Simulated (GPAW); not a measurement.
# CdSe (Cadmoselite): second-harmonic generation and kin

How strongly does CdSe (Cadmoselite) double the frequency of light? The cell comes from an older database entry, whose edges can differ from later determinations, mostly by under a per cent.

Main program and level: GPAW 26.7.0; DFT, PBE, plane-wave PAW (GPAW data sets), scalar-relativistic, independent-particle second-harmonic generation.

This is a report of a sequence of runs, with most program output left out.

The database entry behind the starting cell differs from later determinations by our own check (inner coordinate of an old entry), so it need not match the best structure at ambient conditions.

**1. Starting point**

It takes space group P6_3mc (No. 186, hexagonal). The conventional cell has a = 4.300 Å, b = 4.300 Å, c = 7.020 Å, α = 90.00°, β = 90.00°, γ = 120.00°. Cd has 4 Se at 2.61 to 2.70 Å nearest. Se has 4 Cd at 2.61 to 2.70 Å nearest. Farther neighbours and most contacts between anions are not listed.

**2. Ground state**

First the ground state: is it a metal or has it a gap?

This step: DFT, PBE, plane-wave PAW (GPAW data sets), scalar-relativistic, ground state (GPAW 26.7.0).

Input file gs.py:

```python
from ase import Atoms
from ase.dft.bandgap import bandgap
from gpaw import GPAW, PW, FermiDirac

atoms = Atoms(['Cd', 'Cd', 'Se', 'Se'],
              cell=[[4.300000000016, 0.000000000000, 0.000000000000],
                    [-2.150000000008, 3.723909236286, 0.000000000000],
                    [0.000000000000, 0.000000000000, 7.020000000000]],
              scaled_positions=[[0.666666666667, 0.333333333333, 0.500000000000],
                                [0.333333333333, 0.666666666667, 0.000000000000],
                                [0.666666666667, 0.333333333333, 0.885000000000],
                                [0.333333333333, 0.666666666667, 0.385000000000]],
              pbc=[True, True, True])
atoms.calc = GPAW(mode=PW(500), xc='PBE', kpts={'size': (6, 6, 3), 'gamma': True},
                  occupations=FermiDirac(0.05), maxiter=150, txt='gs.txt')
print('energy (eV)', atoms.get_potential_energy())
print('Fermi level (eV)', atoms.calc.get_fermi_level())
print('valence electrons', atoms.calc.get_number_of_electrons())
print('gap (eV)', bandgap(atoms.calc, output=None)[0])
print('direct gap (eV)', bandgap(atoms.calc, direct=True, output=None)[0])
atoms.calc.write('gs.gpw')
```

Run with:

```bash
$ OMP_NUM_THREADS=1 python gs.py
```

Run time: 18 s. Hardware: 1 thread of Arm Neoverse V2, shared host; peak memory 0.18 GiB.

This step gave:

```
energy                 : -11.29 eV
Fermi energy           : 4.007 eV
gap on the k-mesh      : 0.6955 eV
direct gap on the mesh : 0.6955 eV
electrons              : 36
```

There is a gap, 0.70 eV on this mesh (points off the mesh can give less).

**3. Momentum matrix elements**

Second-order sums need momentum matrix elements between all pairs of bands on a mesh that isn't folded by the point group.

This step: DFT, PBE, plane-wave PAW (GPAW data sets), scalar-relativistic, bands at fixed density, momentum matrix elements (GPAW 26.7.0).

Input file nlo.py:

```python
from ase.dft.bandgap import bandgap
from gpaw import GPAW, FermiDirac
from gpaw.nlopt.matrixel import make_nlodata

calc = GPAW('gs.gpw').fixed_density(kpts={'size': (8, 8, 4), 'gamma': False}, nbands=44, convergence={'bands': 38},
                                    occupations=FermiDirac(0.001), symmetry={'point_group': False, 'time_reversal': True}, txt='nlo.txt')
print('gap (eV)', bandgap(calc, output=None)[0])
print('direct gap (eV)', bandgap(calc, direct=True, output=None)[0])
print('top band over the Fermi level (eV)', min(calc.get_eigenvalues(kpt=k)[37] for k in range(len(calc.get_ibz_k_points()))) - calc.get_fermi_level())
calc.write('nlo.gpw', mode='all')
make_nlodata('nlo.gpw', ni=6, nf=38).write('mml.npz')
```

Run with:

```bash
$ OMP_NUM_THREADS=1 python nlo.py
```

Elapsed: 5.2 min, on 1 thread; peak memory 0.54 GiB.

Read-outs, printed or worked out from the files:

```
direct gap on the mesh : 1.438 eV
```

**4. Second-harmonic generation**

χ(2) couples two photons to one and vanishes in a crystal with a centre of inversion.

This step: DFT, PBE, plane-wave PAW (GPAW data sets), scalar-relativistic, independent-particle second-harmonic generation (GPAW 26.7.0).

Input file shg.py:

```python
import numpy as np
from gpaw.mpi import world
from gpaw.nlopt.basic import NLOData
from gpaw.nlopt.shg import get_shg

nlodata = NLOData.load('mml.npz', comm=world)
w = np.linspace(0.05, 6, 121)
for pol in ['xxz', 'zxx', 'zzz']:
    x = get_shg(nlodata, freqs=w, eta=0.05, pol=pol, eshift=0, gauge='lg', out_name=f'shg_{pol}.npy')
    np.savetxt(f'shg_{pol}.txt', np.c_[w, x[1].real * 1e12, x[1].imag * 1e12], fmt='%.5g', header='eV, Re and Im chi(2) in pm/V')
```

Run with:

```bash
$ OMP_NUM_THREADS=1 python shg.py
```

Elapsed: 54 s, on 1 thread; peak memory 0.1 GiB.

This step gave:

* largest chi(2) component at low energy: 141.7 pm/V
* largest chi(2) at a resonance: 1153 pm/V

Sum at mesh points, not converged in k. Table of |χ(2)(−2ω;ω,ω)| by pump photon energy:

| pump photon energy (eV) | xxz (pm/V) | zxx (pm/V) | zzz (pm/V) |
| --- | --- | --- | --- |
| 0.25 | 79.2 | 47.6 | 151 |
| 0.50 | 106 | 44.9 | 197 |
| 0.75 | 212 | 231 | 374 |
| 1.00 | 31.4 | 375 | 115 |
| 1.25 | 122 | 72.8 | 210 |
| 1.50 | 86.6 | 25.7 | 166 |
| 1.75 | 168 | 51.1 | 252 |
| 2.00 | 86.5 | 159 | 568 |
| 2.25 | 114 | 141 | 538 |
| 2.50 | 120 | 128 | 294 |
| 2.75 | 64.9 | 112 | 388 |
| 3.00 | 383 | 73.7 | 341 |
| 3.25 | 132 | 159 | 421 |
| 3.50 | 133 | 451 | 560 |
| 3.75 | 176 | 338 | 302 |
| 4.00 | 296 | 54.5 | 569 |
| 4.25 | 264 | 95.5 | 252 |
| 4.50 | 51.9 | 47.3 | 120 |
| 4.75 | 114 | 53.3 | 123 |
| 5.00 | 20.0 | 250 | 169 |
| 5.25 | 50.9 | 74.1 | 75.2 |
| 5.50 | 28.0 | 79.0 | 65.9 |
| 5.75 | 32.6 | 31.3 | 26.2 |
| 6.00 | 21.5 | 33.6 | 114 |

**5. Outcome**

* largest chi(2) component at low energy (second-harmonic generation, zzz): 142 pm/V

**Reading.** The largest component at low energy is 142 pm/V; the highest resonance of the components run reaches 1153 pm/V on the program's fine grid, a height that hangs on mesh and broadening. Heights and fine structure depend on the k-mesh and the broadening typed. These are independent-particle sums without local fields or excitons, and a gap that is too small makes χ(2) too large. Far below the gap xxz and zxx should agree (Kleinman symmetry); they don't here, so these values are doubtful. Second-order sums converge slowly in k, and this mesh is coarse, so single components can be off by a large factor. Besides steps told in other documents, this task had 1 run with a known fault of program or setting; those not told in a step above aren't shown.

[Machine, clock and banner lines and Python warnings are left out of the logs.]

[Logs are printed without paths, hosts, clocks, repeated set-up lines and the standing remarks that a program may print on its own settings, such as how far it seeks lower states.]

[Hosts, paths, dates, database ids (printed as entryN), source tags and the programs' standing remarks are cut or masked in the printed files.]
